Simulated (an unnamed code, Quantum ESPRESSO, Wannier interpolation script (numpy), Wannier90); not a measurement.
# InTe: spin Hall conductivity from Wannier functions, part 2 of 3

Wanted: a Wannier model of InTe with spin–orbit coupling and its spin Hall conductivity.

Quantum ESPRESSO and Wannier90; PBE, plane waves, spinors with spin–orbit coupling; Wannier interpolation.

So far. Step 2 (SCF on spinors): The run, held to time reversal, converged; its Fermi energy lies at 10.05 eV on this program's zero.

**7. Check of the interpolation**

Level of this step: PBE plane-wave DFT on spinors with spin-orbit coupling, PseudoDojo norm-conserving fully relativistic potentials; Wannier interpolation (Wannier90).

Before any sum the model is held against the path.

The input, w.win:

```
(the same file with)
geninterp = true
```

Command:

```console
$ OMP_NUM_THREADS=1 postw90.x w > geninterp.out
```

What it wrote:

```text
[excerpt: banners, tables of k-points and intermediate centres left out]
                                    SYSTEM
                                    ------
                              Lattice Vectors (Ang)
                    a_1     0.000000   3.080000   3.080000
                    a_2     3.080000   0.000000   3.080000
                    a_3     3.080000   3.080000   0.000000
                   Unit Cell Volume:      58.43622  (Ang^3)
                        Reciprocal-Space Vectors (Ang^-1)
                    b_1    -1.019998   1.019998   1.019998
                    b_2     1.019998  -1.019998   1.019998
                    b_3     1.019998   1.019998  -1.019998
 *----------------------------------------------------------------------------*
 |   Site       Fractional Coordinate          Cartesian Coordinate (Ang)     |
 +----------------------------------------------------------------------------+
 | in   1   0.00000   0.00000   0.00000   |    0.00000   0.00000   0.00000    |
 | te   1   0.50000   0.50000   0.50000   |    3.08000   3.08000   3.08000    |
 *----------------------------------------------------------------------------*
 *-------------------------------- POSTW90 -----------------------------------*
 |  Number of Wannier Functions               :                16             |
 |  Number of electrons per state             :                 1             |
 |  Scissor shift applied to conduction bands :             0.000             |
 |  Number of valence bands                   :       not defined             |
 |  Fermi energy (eV)                         :             0.000             |
 |  Output verbosity (1=low, 5=high)          :                 1             |
 |  Timing Level (1=low, 5=high)              :                 1             |
[... cut ...]
 |  Global interpolation k-points defined     :                 F             |
 *----------------------------------------------------------------------------*
 *----------------------------------------------------------------------------*
 *------------------------Generic Band Interpolation--------------------------*
 |  Compute Properties at given k-points      :                 T             |
 |  Calculate band gradients                  :                 F             |
 |  Write data into a single file             :                 T             |
 *----------------------------------------------------------------------------*
 *---------------------------------- K-MESH ----------------------------------*
 +----------------------------------------------------------------------------+
 |                    Distance to Nearest-Neighbour Shells                    |
 |                    ------------------------------------                    |
 |          Shell             Distance (Ang^-1)          Multiplicity         |
 |          -----             -----------------          ------------         |
 +----------------------------------------------------------------------------+
 | The b-vectors are chosen automatically                                     |
 | The following shells are used:                       1                     |
 +----------------------------------------------------------------------------+
 |                        Shell   # Nearest-Neighbours                        |
 |                        -----   --------------------                        |
 |                          1               8                                 |
 +----------------------------------------------------------------------------+
 | Completeness relation is fully satisfied [Eq. (B1), PRB 56, 12847 (1997)]  |
 +----------------------------------------------------------------------------+
 |                  b_k Vectors (Ang^-1) and Weights (Ang^2)                  |
 |                  ----------------------------------------                  |
 |            No.         b_k(x)      b_k(y)      b_k(z)        w_b           |
 |            ---        --------------------------------     --------        |
 +----------------------------------------------------------------------------+
 |                           b_k Directions (Ang^-1)                          |
 |                           -----------------------                          |
 |            No.           x           y           z                         |
 |            ---        --------------------------------                     |
 +----------------------------------------------------------------------------+
 Reading restart information from file w.chk :
 written on   at 23:53:34 ... done
 *---------------------------------------------------------------------------*
 |                      Generic Band Interpolation routines                  |
 *---------------------------------------------------------------------------*
 |                                All done.                                  |
 *---------------------------------------------------------------------------*
 *===========================================================================*
 *===========================================================================*
 All done: postw90 exiting
```

Wannier model against the run's bands. The electronic bands at the labelled points (eV, zero at the Fermi level; # counts the bands kept):

```
  point     #5     #6     #7     #8    #9   #10   #11   #12
      Γ  -1.20  -1.20  -1.20  -1.20  5.02  5.02  5.76  5.76
halfway  -2.15  -2.15  -0.53  -0.53  3.87  3.87  5.46  5.46
      X  -3.37  -3.37  -2.90  -2.90  2.93  2.93  6.72  6.72
halfway  -2.99  -2.98  -2.12  -2.09  3.40  3.43  5.84  5.96
      U  -2.52  -2.50  -1.15  -1.10  4.27  4.42  4.73  4.84
halfway  -3.63  -3.62   0.34   0.38  2.44  2.48  5.39  5.44
      K  -2.55  -2.53  -1.18  -1.14  4.38  4.42  4.82  4.85
halfway  -1.04  -1.01   1.58   1.59  2.13  2.24  2.61  2.75
      Γ  -1.20  -1.20  -1.20  -1.20  5.02  5.02  5.76  5.76
halfway  -1.12  -1.12   0.77   0.77  3.07  3.07  3.52  3.52
      L  -0.97  -0.97   1.26   1.26  2.00  2.00  2.25  2.25
```

The same for DFT:

```
point     #5     #6     #7     #8    #9   #10   #11   #12
    Γ  -1.20  -1.20  -1.20  -1.20  5.02  5.02  5.71  5.71
    X  -3.37  -3.37  -2.90  -2.90  2.93  2.93  6.72  6.72
    U  -2.63  -2.63  -1.26  -1.26  4.16  4.16  4.91  4.91
    K  -2.63  -2.63  -1.26  -1.26  4.16  4.16  4.91  4.91
    Γ  -1.20  -1.20  -1.20  -1.20  5.02  5.02  5.71  5.71
    L  -0.97  -0.97   1.26   1.26  2.00  2.00  2.25  2.25
```

Numbers from this step:

- miss along the path near the Fermi energy, r.m.s.: 0.0497 eV
- miss along the path near the Fermi energy, largest: 0.2373 eV

**8. Berry-phase sums**

The spin Berry curvature peaks sharply where spin–orbit coupling splits states near the Fermi energy, so the sum is repeated on finer meshes, and a temperature smooths the occupation step.

A script takes Wannier90's subspace and gauge as they are, with no iterations of its own, and reads the exact spin matrices. Pairs of states closer than 0.02 eV are damped in the spin and orbital sums (the key broadening serves the optics alone). Meshes are rounded to multiples of the Wannier mesh, and the results are averaged over the point group, which imposes its zeros and equalities. 

The input, berry.in:

```
seed = w
model = wannier90
reduce_mesh = true
fermi_energy = 10.05205
temperature = 300
threads = 4
electrons = 9
meshes = 28 28 28  60 60 60  88 88 88
outer_window = -2.62 18.28
frozen_window = -2.62 12.26
broadening = 0.1
```

Command:

```console
$ python berry.py berry.in
```

What it wrote:

```text
Wannier interpolation of Berry-phase quantities

 bands 26, functions 16, k-points 64 (4 4 4), neighbours 8
 states in the outer window: 16 to 24; frozen: 10 to 12
 subspace: Omega_I = 32.6964 A^2 [...]; least singular value of the projections 7.62e-12; [...]; share on the trial orbitals 0.9844
 total spread 49.1368 A^2
   n      centre (A)                     spread (A^2)
   1   -0.0081    0.0010   -0.0049     1.9012
   2   -0.0011    0.0001   -0.0024     1.9030
   3    0.0012    0.0029    0.0053     4.4491
   4   -0.0020   -0.0006    0.0028     4.4304
   5    0.0119   -0.0026   -0.0025     4.2415
   6    0.0013   -0.0014    0.0028     4.4170
[...]
sums are averaged over 96 operations of the point group (48 with time reversal)
 Fermi level of the model for 9 electrons at 300 K: 10.1228 eV (+71 meV from the typed one)
 model ready after 1 s

 anomalous Hall conductivity at the Fermi level (S/cm)
   mesh            T = 0: yz          zx          xy    |  T: yz          zx          xy       seconds   points summed
   28   28   28          0.0         0.0         0.0  |         0.0         0.0         0.0       3.0     21952
   60   60   60          0.0         0.0         0.0  |         0.0         0.0         0.0       1.2      7680
   88   88   88          0.0         0.0         0.0  |         0.0         0.0         0.0       3.0     20992
 mesh 28 28 28: spin Hall z:xy x:yz y:zx      67.0      67.0      67.0; orbital    -735.5    -735.5    -735.5; Nernst   0.000   0.000   0.000
 mesh 60 60 60: spin Hall z:xy x:yz y:zx      55.6      55.6      55.6; orbital    -741.1    -741.1    -741.1; Nernst   0.000   0.000   0.000
 mesh 88 88 88: spin Hall z:xy x:yz y:zx      48.3      48.3      48.3; orbital    -740.8    -740.8    -740.8; Nernst   0.000   0.000   0.000
 largest part removed by the averaging on the shifted mesh 28 28 28 (noise of model and mesh): ahc 2, shc 118, ohc 23

 at the Fermi level, T = 300 K: states below 9.001, density of states 0.918 /eV a cell
[...]
plasma energies xx yy zz (eV):    6.673    6.673    6.673
[...]
spin Hall conductivity ((hbar/e) S/cm); rows current, columns field
   x         0.0        0.0        0.0
             0.0        0.0       48.3
             0.0      -48.3        0.0
   y         0.0        0.0      -48.3
             0.0        0.0        0.0
            48.3        0.0        0.0
   z         0.0       48.3        0.0
           -48.3        0.0        0.0
             0.0        0.0        0.0
 orbital (atom-centred) Hall conductivity ((hbar/e) S/cm); rows current, columns field
   x         0.0        0.0        0.0
             0.0        0.0     -740.8
             0.0      740.8        0.0
   y         0.0        0.0      740.8
             0.0        0.0        0.0
          -740.8        0.0        0.0
   z         0.0     -740.8        0.0
           740.8        0.0        0.0
             0.0        0.0        0.0
[...]
done after 8 s
```

The job ended after 8.7 s (4 threads; peak memory 0.12 GiB).

Counting electrons on the dense mesh moves the Fermi energy by +71 meV from the typed one; the mesh and smearing of the self-consistent run and the miss of the model all enter. All sums of the script use the moved value.

The model follows the run's bands within 1.5 eV of the Fermi energy to 50 meV r.m.s. and 237 meV at worst, inside the 50 and 400 meV that were set as limits.

On the meshes from coarse to fine the spin Hall component z:xy at 300 K reads 67, 56 and 48 (hbar/e) S/cm. The last step changes it by about 15 %, so the sum is not converged.

T = 300 K, mesh [88, 88, 88]. Spin Hall conductivity, z:xy = x:yz = y:zx against shift of the Fermi energy, zero at the neutral filling:

```
shift of the Fermi energy (eV)  spin Hall conductivity, z:xy = x:yz = y:zx ((hbar/e) S/cm)
                         -1.50                                                         198
                         -1.40                                                         136
                         -1.35                                                         105
                         -1.25                                                        20.4
                         -1.20                                                        13.8
                         -1.10                                                        38.6
                         -1.00                                                        52.4
                         -0.95                                                        55.3
                         -0.85                                                        59.5
                         -0.75                                                        60.2
                         -0.70                                                        61.3
                         -0.60                                                        60.5
                         -0.55                                                        58.6
                         -0.45                                                        56.3
                         -0.35                                                        55.1
                         -0.30                                                        52.5
                         -0.20                                                        49.9
                         -0.10                                                        50.8
                         -0.05                                                          46
                          0.00                                                        48.3
                          0.05                                                        50.6
                          0.10                                                        48.2
                          0.20                                                        59.4
                          0.30                                                        73.3
                          0.35                                                        70.6
                          0.45                                                        66.7
                          0.55                                                        70.7
                          0.60                                                        75.3
                          0.70                                                        97.1
                          0.75                                                         105
                          0.85                                                         128
                          0.95                                                         145
                          1.00                                                         156
                          1.10                                                         181
                          1.20                                                         231
                          1.25                                                         282
                          1.35                                                         413
                          1.40                                                         434
                          1.50                                                         410
```

Lorentzian half width 0.1 eV; sound only where both levels lie in the frozen window. The interband conductivity, Re xx = Re yy = Re zz by photon energy:

```
photon energy (eV)  interband conductivity, Re xx = Re yy = Re zz (S/cm)
             0.000                                                   161
             0.200                                                   161
             0.400                                                   170
             0.600                                                   189
             0.800                                                   223
             1.000                                                   286
             1.200                                                   446
             1.400                                                   872
             1.600                                                  1394
             1.800                                                  2566
             2.000                                                  5549
             2.200                                                  8235
             2.400                                                  8149
             2.600                                                  4913
             2.800                                                  5139
             3.000                                                  6228
             3.200                                                  6162
             3.400                                                  6278
             3.600                                                  6023
             3.800                                                  5599
             4.000                                                  4963
             4.200                                                  4297
             4.400                                                  3686
             4.600                                                  3237
             4.800                                                  2886
             5.000                                                  2645
             5.200                                                  2513
             5.400                                                  2452
             5.600                                                  2351
             5.800                                                  2174
             6.000                                                  1975
```

[end of part 2 of 3]

[Logs and program files are shortened in this print: banners, set-up blocks, solver, clock and traceback lines can be left out without a mark of their own.]

[Logs are printed without paths, hosts, clocks, repeated set-up lines and the standing remarks that a program may print on its own settings, such as how far it seeks lower states.]

[Hosts, paths, dates, database ids (printed as entryN), source tags and the programs' standing remarks are cut or masked in the printed files.]

[Where a cell is said to come from a database of computed structures, the database is the Materials Project.]

[Lattice constants of own cells that a recipe calls measured were typed without a cited source.]

[This study's Quantum ESPRESSO runs used version 7.5.]
